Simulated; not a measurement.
# CoCu2SnS4: parallel and opposed starts, part 2 of 2

Aim: find out whether CoCu2SnS4 carries moments, and which collinear order costs least.

Plane-wave spin-polarised DFT; first run at PBEsol with U = 3.5 eV on Co d and U = 6 eV on Cu d; each input names its own settings.

So far, largest site moment (μB): step 2 (order 1, typed as ferro +++) 2.40; step 3 (run 2 (ferri +−−)) 2.40.

In doubt: couplings from runs with rigid moments are approximate, which bears on exchange couplings and what follows from them.

**4. Start 3: antiferro q=(0,0,1/2) +−+−+−**

Level of this step: PBEsol with U = 3.5 eV on Co d and U = 6 eV on Cu d; plane-wave spin-polarised DFT, collinear, default PAW files, self-consistent single point.

Wavevectors q are in fractions of the reciprocal vectors of the first cell as typed.

To compare like with like, the orbital state of the lowest run so far is carried over.

This order needs a doubled cell of 16 atoms.

input.yaml reads:

```yaml
crystal:
  lattice:
    - [-2.6978, 2.6978, 5.3945]
    - [2.6978, -2.6978, 5.3945]
    - [5.3956, 5.3956, -10.789]
  atoms:
    - { symbol: Co, position: [0.0, 0.0, 0.0], spin: 3.0 }
    - { symbol: Co, position: [0.0, 0.0, 0.5], spin: -3.0 }
    - { symbol: Cu, position: [0.75, 0.25, 0.25], spin: 1.0 }
    - { symbol: Cu, position: [0.75, 0.25, 0.75], spin: -1.0 }
    - { symbol: Cu, position: [0.25, 0.75, 0.25], spin: 1.0 }
    - { symbol: Cu, position: [0.25, 0.75, 0.75], spin: -1.0 }
    - { symbol: Sn, position: [0.5, 0.5, 0.0] }
    - { symbol: Sn, position: [0.5, 0.5, 0.5] }
    - { symbol: S, position: [0.3753, 0.3753, 0.2421] }
    - { symbol: S, position: [0.3753, 0.3753, 0.7421] }
    - { symbol: S, position: [0.6247, 0.1089, 0.0] }
    - { symbol: S, position: [0.6247, 0.1089, 0.5] }
    - { symbol: S, position: [0.8911, 0.8911, 0.2579] }
    - { symbol: S, position: [0.8911, 0.8911, 0.7579] }
    - { symbol: S, position: [0.1089, 0.6247, 0.0] }
    - { symbol: S, position: [0.1089, 0.6247, 0.5] }
magnetization:
  spin_polarized: true
kpoints:
  mp_grid: { grid: [8, 8, 4] }
hamiltonian:
  xc: pbesol
  hubbard:
    occupation_matrices:
      a0_more:
        matrix:
          - [0.9882, 0.0, 0.0, 0.0, 0.0]
          - [0.0, 0.9906, 0.0, 0.0, 0.0]
          - [0.0, 0.0, 0.9906, 0.0, 0.0]
          - [0.0, 0.0, 0.0, 0.9943, 0.0]
          - [0.0, 0.0, 0.0, 0.0, 0.9927]
      a0_less:
        matrix:
          - [0.974, 0.0, 0.0, 0.0, 0.0]
          - [0.0, 0.1843, 0.0, 0.0, 0.0]
          - [0.0, 0.0, 0.1843, 0.0, 0.0]
          - [0.0, 0.0, 0.0, 0.9873, 0.0]
          - [0.0, 0.0, 0.0, 0.0, 0.1781]
      a1_more:
        matrix:
          - [0.9922, 0.0, 0.0, 0.0, 0.0]
          - [0.0, 0.9874, 0.0, 0.0, 0.0]
          - [0.0, 0.0, 0.9874, 0.0, 0.0]
          - [0.0, 0.0, 0.0, 0.9884, -0.004]
          - [0.0, 0.0, 0.0, -0.004, 0.9845]
      a1_less:
        matrix:
          - [0.9906, 0.0, 0.0, 0.0, 0.0]
          - [0.0, 0.9834, 0.0, 0.0, 0.0]
          - [0.0, 0.0, 0.9834, 0.0, 0.0]
          - [0.0, 0.0, 0.0, 0.9866, -0.0017]
          - [0.0, 0.0, 0.0, -0.0017, 0.9781]
      a2_more:
        matrix:
          - [0.9922, 0.0, 0.0, 0.0, 0.0]
          - [0.0, 0.9874, 0.0, 0.0, 0.0]
          - [0.0, 0.0, 0.9874, 0.0, 0.0]
          - [0.0, 0.0, 0.0, 0.9884, 0.004]
          - [0.0, 0.0, 0.0, 0.004, 0.9845]
      a2_less:
        matrix:
          - [0.9906, 0.0, 0.0, 0.0, 0.0]
          - [0.0, 0.9834, 0.0, 0.0, 0.0]
          - [0.0, 0.0, 0.9834, 0.0, 0.0]
          - [0.0, 0.0, 0.0, 0.9866, 0.0017]
          - [0.0, 0.0, 0.0, 0.0017, 0.9781]
    sites:
      - { site: 0, l: d, u_eff: 3.5, starting_ns: [{ spin: up, occupation_matrix: a0_more }, { spin: down, occupation_matrix: a0_less }] }
      - { site: 1, l: d, u_eff: 3.5, starting_ns: [{ spin: up, occupation_matrix: a0_less }, { spin: down, occupation_matrix: a0_more }] }
      - { site: 2, l: d, u_eff: 6.0, starting_ns: [{ spin: up, occupation_matrix: a1_more }, { spin: down, occupation_matrix: a1_less }] }
      - { site: 3, l: d, u_eff: 6.0, starting_ns: [{ spin: up, occupation_matrix: a1_less }, { spin: down, occupation_matrix: a1_more }] }
      - { site: 4, l: d, u_eff: 6.0, starting_ns: [{ spin: up, occupation_matrix: a2_more }, { spin: down, occupation_matrix: a2_less }] }
      - { site: 5, l: d, u_eff: 6.0, starting_ns: [{ spin: up, occupation_matrix: a2_less }, { spin: down, occupation_matrix: a2_more }] }
    projectors: ortho-atomic
scf:
  occupations: { method: fermi_dirac, width: 0.1 }
  lower_state_search: "off"
checkpoint:
  write: ground.run
  compress: false
  write_wavefunctions: false
  write_every: 100000
```

Command:

```console
$ dft run input.yaml --threads 4 --pin off --max-ram 8192MiB --backend cpu --events-out ev --progress --plain --runs-dir out
```

Numbers of over 12 decimals in the logs are rounded to 6 here.

Log:

```text
[...]
Crystal: 16 atoms, lattice volume = 314.095 Å³
Basis set: ecut = 420 eV, 6147 PW (Γ)
Bands: 118, of which v1, the nominal top of the filled ones, is band 93 counted from 1 (92 counted from 0)
Symmetry: 2 space group operations
[...]
k-points: 78 of 256 (time reversal used)
[...]
Starting moments: Σ|m| = 10 μB on 6 of 16 sites
[...]
Free energy (F): -55520.039793 eV
[...]
Internal energy: -55520.036669 eV  (E = F + TS)
E sigma→0 (E₀):  -55520.038231 eV
Entropy (-TS):   -0.003125 eV (-0.195 meV/atom)
Fermi energy:    8.284965 eV
[...]
--- Specified on-site occupations, and those of the state reported ---
  electrons in the specified blocks: 54.3768 specified, 54.3851 found
[...]
and 4 further, of a largest change up to 0.0051
Occupation matrices written to <dir>
[key lines of the parts left out:]
SCF converged after 17 iterations
Magnetization: 0.0000 μB (93.0000 up, 93.0000 down)
```

Run time: 4.9 min. Hardware: 4 threads of Arm Neoverse N1, shared host; peak memory 4 GiB; 19 min of CPU time.

Site moment by atom:

| atom | site moment (μB) |
| --- | --- |
| Co1 | 2.39 |
| Co2 | -2.39 |
| Cu3 | 0.00 |
| Cu4 | 0.00 |
| Cu5 | 0.00 |
| Cu6 | 0.00 |
| Sn7 | 0.00 |
| Sn8 | 0.00 |
| S9 | 0.05 |
| S10 | -0.05 |
| S11 | 0.04 |
| S12 | -0.04 |
| S13 | -0.05 |
| S14 | 0.05 |
| S15 | 0.04 |
| S16 | -0.04 |

The run ends antiferromagnetic, with moments up to 2.39 μB; some typed moments fell under 0.15 μB, 1.02 meV an atom below the first run in free energy.

**5. Run 4 (antiferro q=(0,1/2,0) +−−++−)**

The shells start from the occupation matrices of the lowest run so far, in the hope that the orders share one orbital state.

This order needs a doubled cell of 16 atoms.

This run holds the same structure in another cell (b 6.607 → 13.215 Å, c 13.215 → 6.607 Å).

input.yaml reads:

```yaml
crystal:
  lattice:
    - [-2.6978, 2.6978, 5.3945]
    - [5.3956, -5.3956, 10.789]
    - [2.6978, 2.6978, -5.3945]
  atoms:
    - { symbol: Co, position: [0.0, 0.0, 0.0], spin: 3.0 }
    - { symbol: Co, position: [0.0, 0.5, 0.0], spin: -3.0 }
    - { symbol: Cu, position: [0.75, 0.125, 0.5], spin: -1.0 }
    - { symbol: Cu, position: [0.75, 0.625, 0.5], spin: 1.0 }
    - { symbol: Cu, position: [0.25, 0.375, 0.5], spin: 1.0 }
    - { symbol: Cu, position: [0.25, 0.875, 0.5], spin: -1.0 }
    - { symbol: Sn, position: [0.5, 0.25, 0.0] }
    - { symbol: Sn, position: [0.5, 0.75, 0.0] }
    - { symbol: S, position: [0.3753, 0.18765, 0.4842] }
    - { symbol: S, position: [0.3753, 0.68765, 0.4842] }
    - { symbol: S, position: [0.6247, 0.05445, 0.0] }
    - { symbol: S, position: [0.6247, 0.55445, 0.0] }
    - { symbol: S, position: [0.8911, 0.44555, 0.5158] }
    - { symbol: S, position: [0.8911, 0.94555, 0.5158] }
    - { symbol: S, position: [0.1089, 0.31235, 0.0] }
    - { symbol: S, position: [0.1089, 0.81235, 0.0] }
magnetization:
  spin_polarized: true
kpoints:
  mp_grid: { grid: [8, 4, 8] }
hamiltonian:
  xc: pbesol
  hubbard:
    occupation_matrices:
      a0_more:
        matrix:
          - [0.9881, 0.0, 0.0, 0.0, 0.0]
          - [0.0, 0.9904, 0.0, 0.0, 0.0]
          - [0.0, 0.0, 0.9904, 0.0, 0.0]
          - [0.0, 0.0, 0.0, 0.9942, 0.0]
          - [0.0, 0.0, 0.0, 0.0, 0.9924]
      a0_less:
        matrix:
          - [0.9737, -0.0002, -0.0002, 0.0, 0.0006]
          - [-0.0002, 0.1848, 0.0029, 0.0002, 0.0]
          - [-0.0002, 0.0029, 0.1848, -0.0002, 0.0]
          - [0.0, 0.0002, -0.0002, 0.9873, 0.0]
          - [0.0006, 0.0, 0.0, 0.0, 0.1832]
      a1_more:
        matrix:
          - [0.9914, 0.0, -0.0008, 0.0, 0.0]
          - [0.0, 0.9855, 0.0, 0.001, -0.0019]
          - [-0.0008, 0.0, 0.9854, -0.0001, 0.0009]
          - [0.0, 0.001, -0.0001, 0.9875, -0.0027]
          - [0.0, -0.0019, 0.0009, -0.0027, 0.981]
      a1_less:
        matrix:
          - [0.9914, 0.0, 0.0008, 0.0, 0.0]
          - [0.0, 0.9855, 0.0, -0.001, 0.0019]
          - [0.0008, 0.0, 0.9854, 0.0001, -0.0009]
          - [0.0, -0.001, 0.0001, 0.9875, -0.0027]
          - [0.0, 0.0019, -0.0009, -0.0027, 0.981]
      a2_more:
        matrix:
          - [0.9914, -0.0008, 0.0, 0.0, 0.0]
          - [-0.0008, 0.9854, 0.0, 0.0001, 0.0009]
          - [0.0, 0.0, 0.9855, -0.001, -0.0019]
          - [0.0, 0.0001, -0.001, 0.9875, 0.0027]
          - [0.0, 0.0009, -0.0019, 0.0027, 0.981]
      a2_less:
        matrix:
          - [0.9914, 0.0008, 0.0, 0.0, 0.0]
          - [0.0008, 0.9854, 0.0, -0.0001, -0.0009]
          - [0.0, 0.0, 0.9855, 0.001, 0.0019]
          - [0.0, -0.0001, 0.001, 0.9875, 0.0027]
          - [0.0, -0.0009, 0.0019, 0.0027, 0.981]
    sites:
      - { site: 0, l: d, u_eff: 3.5, starting_ns: [{ spin: up, occupation_matrix: a0_more }, { spin: down, occupation_matrix: a0_less }] }
      - { site: 1, l: d, u_eff: 3.5, starting_ns: [{ spin: up, occupation_matrix: a0_less }, { spin: down, occupation_matrix: a0_more }] }
      - { site: 2, l: d, u_eff: 6.0, starting_ns: [{ spin: up, occupation_matrix: a1_less }, { spin: down, occupation_matrix: a1_more }] }
      - { site: 3, l: d, u_eff: 6.0, starting_ns: [{ spin: up, occupation_matrix: a1_more }, { spin: down, occupation_matrix: a1_less }] }
      - { site: 4, l: d, u_eff: 6.0, starting_ns: [{ spin: up, occupation_matrix: a2_more }, { spin: down, occupation_matrix: a2_less }] }
      - { site: 5, l: d, u_eff: 6.0, starting_ns: [{ spin: up, occupation_matrix: a2_less }, { spin: down, occupation_matrix: a2_more }] }
    projectors: ortho-atomic
scf:
  occupations: { method: fermi_dirac, width: 0.1 }
  lower_state_search: "off"
checkpoint:
  write: ground.run
  compress: false
  write_wavefunctions: false
  write_every: 100000
```

Log:

```text
[...]
SCF iter  15: F=—  HF=-55520.053068 eV  |F-HF|=—  |Δ(HF+E_count)|=   2.23e-7  Δρ=1.51e-5 (↑1.51e-5 ↓1.51e-5)  dr2=1.66e-6  dr2_m=2.84e-8  M=0.000 μB ∫|m|=5.733 μB  β_m=0.61  ethr=2.02e-9  ⟨swp⟩=2.0  Hψ=24855  notcnv=0  defer=1773
SCF iter  16: F=—  HF=-55520.053068 eV  |F-HF|=—  |Δ(HF+E_count)|=   2.51e-7  Δρ=4.72e-6 (↑4.72e-6 ↓4.72e-6)  dr2=9.16e-8  dr2_m=2.92e-8  M=0.000 μB ∫|m|=5.733 μB  β_m=0.80  ethr=5.38e-11  ⟨swp⟩=1.6  Hψ=41543  notcnv=0
SCF iter  17: F=—  HF=-55520.053068 eV  |F-HF|=—  |Δ(HF+E_count)|=   3.66e-7  Δρ=4.61e-6 (↑4.61e-6 ↓4.61e-6)  dr2=1.35e-7  dr2_m=1.41e-8  M=0.000 μB ∫|m|=5.733 μB  β_m=0.90  ethr=4.93e-11  ⟨swp⟩=3.0  Hψ=37839  notcnv=0
```

Run time: 8.9 min. Hardware: 4 threads; peak memory 6.2 GiB.

Residual by cycle:

cycle, log10 residual and a bar from the least value:
```
        1        1.3 ##############################
        2        0.7 ############################
        4       -0.5 #######################
        5       -0.8 ######################
        7       -1.6 ####################
        8       -2.6 ################
       10       -3.5 #############
       11       -3.6 #############
       13       -5.3 ######
       14       -5.4 ######
       16       -7.0 
       17       -6.9 #
```

The run was cut off at its time limit.

After 17 cycles the residual stands at 1.4e-7.

**6. Run 5 (ferro +++)**

The density is converged from the given moments; the state reached depends on that start.

An open shell under U can end in several orbital states, so this order is run again from the occupation matrices of the lowest run so far.

input.yaml reads:

```yaml
crystal:
  lattice:
    - [-2.6978, 2.6978, 5.3945]
    - [2.6978, -2.6978, 5.3945]
    - [2.6978, 2.6978, -5.3945]
  atoms:
    - { symbol: Co, position: [0.0, 0.0, 0.0], spin: 3.0 }
    - { symbol: Cu, position: [0.75, 0.25, 0.5], spin: 1.0 }
    - { symbol: Cu, position: [0.25, 0.75, 0.5], spin: 1.0 }
    - { symbol: Sn, position: [0.5, 0.5, 0.0] }
    - { symbol: S, position: [0.3753, 0.3753, 0.4842] }
    - { symbol: S, position: [0.6247, 0.1089, 0.0] }
    - { symbol: S, position: [0.8911, 0.8911, 0.5158] }
    - { symbol: S, position: [0.1089, 0.6247, 0.0] }
magnetization:
  spin_polarized: true
kpoints:
  mp_grid: { grid: [8, 8, 8] }
hamiltonian:
  xc: pbesol
  hubbard:
    occupation_matrices:
      a0_more:
        matrix:
          - [0.9881, 0.0, 0.0, 0.0, 0.0]
          - [0.0, 0.9904, 0.0, 0.0, 0.0]
          - [0.0, 0.0, 0.9904, 0.0, 0.0]
          - [0.0, 0.0, 0.0, 0.9942, 0.0]
          - [0.0, 0.0, 0.0, 0.0, 0.9924]
      a0_less:
        matrix:
          - [0.9737, -0.0002, -0.0002, 0.0, 0.0006]
          - [-0.0002, 0.1848, 0.0029, 0.0002, 0.0]
          - [-0.0002, 0.0029, 0.1848, -0.0002, 0.0]
          - [0.0, 0.0002, -0.0002, 0.9873, 0.0]
          - [0.0006, 0.0, 0.0, 0.0, 0.1832]
      a1_more:
        matrix:
          - [0.9914, 0.0, -0.0008, 0.0, 0.0]
          - [0.0, 0.9855, 0.0, 0.001, -0.0019]
          - [-0.0008, 0.0, 0.9854, -0.0001, 0.0009]
          - [0.0, 0.001, -0.0001, 0.9875, -0.0027]
          - [0.0, -0.0019, 0.0009, -0.0027, 0.981]
      a1_less:
        matrix:
          - [0.9914, 0.0, 0.0008, 0.0, 0.0]
          - [0.0, 0.9855, 0.0, -0.001, 0.0019]
          - [0.0008, 0.0, 0.9854, 0.0001, -0.0009]
          - [0.0, -0.001, 0.0001, 0.9875, -0.0027]
          - [0.0, 0.0019, -0.0009, -0.0027, 0.981]
      a2_more:
        matrix:
          - [0.9914, -0.0008, 0.0, 0.0, 0.0]
          - [-0.0008, 0.9854, 0.0, 0.0001, 0.0009]
          - [0.0, 0.0, 0.9855, -0.001, -0.0019]
          - [0.0, 0.0001, -0.001, 0.9875, 0.0027]
          - [0.0, 0.0009, -0.0019, 0.0027, 0.981]
      a2_less:
        matrix:
          - [0.9914, 0.0008, 0.0, 0.0, 0.0]
          - [0.0008, 0.9854, 0.0, -0.0001, -0.0009]
          - [0.0, 0.0, 0.9855, 0.001, 0.0019]
          - [0.0, -0.0001, 0.001, 0.9875, 0.0027]
          - [0.0, -0.0009, 0.0019, 0.0027, 0.981]
    sites:
      - { site: 0, l: d, u_eff: 3.5, starting_ns: [{ spin: up, occupation_matrix: a0_more }, { spin: down, occupation_matrix: a0_less }] }
      - { site: 1, l: d, u_eff: 6.0, starting_ns: [{ spin: up, occupation_matrix: a1_more }, { spin: down, occupation_matrix: a1_less }] }
      - { site: 2, l: d, u_eff: 6.0, starting_ns: [{ spin: up, occupation_matrix: a2_more }, { spin: down, occupation_matrix: a2_less }] }
    projectors: ortho-atomic
scf:
  occupations: { method: fermi_dirac, width: 0.1 }
  lower_state_search: "off"
checkpoint:
  write: ground.run
  compress: false
  write_wavefunctions: false
  write_every: 100000
```

Log:

```text
[...]
Crystal: 8 atoms, lattice volume = 157.047 Å³
Basis set: ecut = 420 eV, 3067 PW (Γ)
Bands: 59, of which v1, the nominal top of the filled ones, is band 47 counted from 1 (46 counted from 0)
Symmetry: 2 space group operations
k-points: 150 of 512 (time reversal used)
[...]
Starting moments: Σ|m| = 5 μB on 3 of 8 sites
[...]
Free energy (F): -27760.011754 eV
[...]
Internal energy: -27760.008855 eV  (E = F + TS)
E sigma→0 (E₀):  -27760.010305 eV
Entropy (-TS):   -0.002899 eV (-0.362 meV/atom)
Fermi energy:    8.317673 eV
[...]
--- Specified on-site occupations, and those of the state reported ---
  electrons in the specified blocks: 27.1925 specified, 27.1885 found
[...]
Occupation matrices written to <dir>
[key lines of the parts left out:]
SCF converged after 24 iterations
Magnetization: 2.9957 μB (47.9978 up, 45.0022 down)
```

Wall time 6 min (4 threads); peak memory 2.2 GiB; 23 min of CPU time.

The run ends ferromagnetic, with moments up to 2.40 μB; some typed moments fell under 0.15 μB.

It ends on the same state as the earlier run of this order.

**7. Run 6 (ferri +−−)**

The density is converged from the given moments; the state reached depends on that start.

An open shell under U can end in several orbital states, so this order is run again from the occupation matrices of the lowest run so far.

input.yaml: that of step 6 with these lines changed.

```diff
@@ -7,4 +7,4 @@
     - { symbol: Co, position: [0.0, 0.0, 0.0], spin: 3.0 }
-    - { symbol: Cu, position: [0.75, 0.25, 0.5], spin: 1.0 }
-    - { symbol: Cu, position: [0.25, 0.75, 0.5], spin: 1.0 }
+    - { symbol: Cu, position: [0.75, 0.25, 0.5], spin: -1.0 }
+    - { symbol: Cu, position: [0.25, 0.75, 0.5], spin: -1.0 }
     - { symbol: Sn, position: [0.5, 0.5, 0.0] }
@@ -66,4 +66,4 @@
       - { site: 0, l: d, u_eff: 3.5, starting_ns: [{ spin: up, occupation_matrix: a0_more }, { spin: down, occupation_matrix: a0_less }] }
-      - { site: 1, l: d, u_eff: 6.0, starting_ns: [{ spin: up, occupation_matrix: a1_more }, { spin: down, occupation_matrix: a1_less }] }
-      - { site: 2, l: d, u_eff: 6.0, starting_ns: [{ spin: up, occupation_matrix: a2_more }, { spin: down, occupation_matrix: a2_less }] }
+      - { site: 1, l: d, u_eff: 6.0, starting_ns: [{ spin: up, occupation_matrix: a1_less }, { spin: down, occupation_matrix: a1_more }] }
+      - { site: 2, l: d, u_eff: 6.0, starting_ns: [{ spin: up, occupation_matrix: a2_less }, { spin: down, occupation_matrix: a2_more }] }
     projectors: ortho-atomic
```

Log:

```text
[...]
Crystal: 8 atoms, lattice volume = 157.047 Å³
Basis set: ecut = 420 eV, 3067 PW (Γ)
Bands: 59, of which v1, the nominal top of the filled ones, is band 47 counted from 1 (46 counted from 0)
Symmetry: 2 space group operations
k-points: 150 of 512 (time reversal used)
[...]
Starting moments: Σ|m| = 5 μB on 3 of 8 sites
[...]
Free energy (F): -27760.011754 eV
[...]
Internal energy: -27760.008855 eV  (E = F + TS)
E sigma→0 (E₀):  -27760.010305 eV
Entropy (-TS):   -0.002899 eV (-0.362 meV/atom)
Fermi energy:    8.317671 eV
[...]
--- Specified on-site occupations, and those of the state reported ---
  electrons in the specified blocks: 27.1925 specified, 27.1885 found
[...]
Occupation matrices written to <dir>
[key lines of the parts left out:]
SCF converged after 17 iterations
Magnetization: 2.9957 μB (47.9978 up, 45.0022 down)
```

Wall time 4.1 min (4 threads); peak memory 2.3 GiB.

The run ends ferromagnetic, with moments up to 2.40 μB; some typed moments fell under 0.15 μB.

It ends on the same state as the earlier run of this order.

**8. The states side by side**

Lowest of the starts tried; no proof of the ground state; magnetic atoms are those with over 0.25 μB in the lowest state with moments; «order kept» is no where a typed moment turned over or fell under 0.15 μB. Ranking, by row:

```
                 typed order        final state  order kept  energy over the lowest (meV an atom)  energy (meV a magnetic atom)  largest moment (μB)  net moment (μB a cell)  atoms
antiferro q=(0,0,1/2) +-+-+-  antiferromagnetic          no                                     0                             0                2.394                       0     16
                   ferro +++      ferromagnetic          no                                 1.018                         8.142                2.401                   2.996      8
                   ferri +--      ferromagnetic          no                                 1.018                         8.142                2.401                   2.996      8
```

**9. What came out**

- lowest of the finished runs: antiferromagnetic (typed antiferro q=(0,0,1/2) +−+−+−)
- largest site moment in that state: 2.39 μB
- net moment a cell in that state: 0 μB
- next state: ferromagnetic, 8.14 meV a magnetic atom higher

What this shows: Of the runs that finished, the antiferromagnetic state from the start «antiferro q=(0,0,1/2) +−+−+−» lies lowest, with moments up to 2.39 μB, 8.1 meV a magnetic atom below the next, a ferromagnetic state. A coupling run on the lowest state with moments reads a negative rotation (-15 meV a cell at q = (0.00, -0.50, 0.00) of its cell, a point of a coarse mesh), so another order, collinear or not, may lie lower; for orders in the ranking the self-consistent energies outweigh this reading. Not in the ranking, since the run did not finish: «antiferro q=(0,1/2,0) +−−++−». When it was cut, «antiferro q=(0,1/2,0) +−−++−» had a Harris–Foulkes energy 0.83 meV an atom below the lowest ranked state, so the ranking may miss the ground state.

What this leaves open: Only 2 distinct end states were reached, which is no proof of the ground state: further patterns and wavevectors are not in the ranking. The cell is a database entry; whether it is the phase that this substance takes at low temperature was not checked, so the results belong to this structure alone. The program's own search for lower states was off in the run that this rests on.

[Logs and program files are shortened in this print: banners, set-up blocks, solver, clock and traceback lines can be left out without a mark of their own.]

[Logs are printed without paths, hosts, clocks, repeated set-up lines and the standing remarks that a program may print on its own settings, such as how far it seeks lower states.]

[Hosts, paths, dates, database ids (printed as entryN), source tags and the programs' standing remarks are cut or masked in the printed files.]

[Where a cell is said to come from a database of computed structures, the database is the Materials Project.]
